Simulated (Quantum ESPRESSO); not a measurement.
# InP: pressure against volume, fitted and tested on a withheld row

The database entry behind the starting cell differs from later determinations by our own check (0.1 to 0.3 % short, probably kX units), so it need not match the best structure at ambient conditions.

System: InP, 1 In and 1 P in the cell, space group F-43m. From the study “InP (F-43m): how pressure shifts the optical phonon”.

Method: DFT LDA, scalar-relativistic, plane waves, PseudoDojo norm-conserving pseudopotentials (Quantum ESPRESSO 7.5). Settings shared by all rows: cutoff 77 Ry, 8×8×8 k-mesh, fixed occupations, SCF threshold 1.00e-12 Ry.

Each row is one run; the cell is scaled evenly and the fractional positions agree within 0.0002.

Computed values, one withheld (times on 4 MPI ranks of Arm Neoverse V1, shared host):

```csv
volume (Å³/atom),pressure (GPa),time
23.197,5.078,16 s
23.937,2.326,17 s
24.677,0.000,16 s
25.417,?,17 s
26.158,-3.621,18 s
```

Q: What pressure should the row at volume = 25.417 Å³/atom hold? Fit a suitable law to the other rows.

**Law.** The bulk modulus is B = −dP/d ln V, and it changes with volume, so the pressure is fitted as a parabola in u = ln(V/24.677). In symbols, P = c0 + c1 u + c2 u², with pressure in GPa.

**Fit.** Least squares on 4 rows gives c0 = -0.0065278, c1 = -71.7784 and c2 = 167.847.

```csv
volume (Å³/atom),u,computed,fit,computed − fit
23.197,-0.061849,5.078,5.0749,0.0031
23.937,-0.030446,2.326,2.3344,-0.0084
24.677,0,0.000,-0.0065,0.0065
26.158,0.058283,-3.621,-3.6199,-0.0011
```

At V = 24.677, where u = 0, the slope gives B = −dP/d ln V = 71.8 GPa. The fit crosses zero pressure at u = -9.1e-5, V = 24.67 Å³/atom.

**Prediction.** At volume = 25.417 Å³/atom, u = 0.029547, so the law predicts -1.9808 GPa. The computed value is -1.965 GPa, 0.0158 above the prediction (0.8 % of it). The row lies between fitted rows, so this is an interpolation.

[Host names and launcher messages were left out of these logs when they were recorded.]

[Logs are printed without paths, hosts, clocks, repeated set-up lines and the standing remarks that a program may print on its own settings, such as how far it seeks lower states.]

[Hosts, paths, dates, database ids (printed as entryN), source tags and the programs' standing remarks are cut or masked in the printed files.]
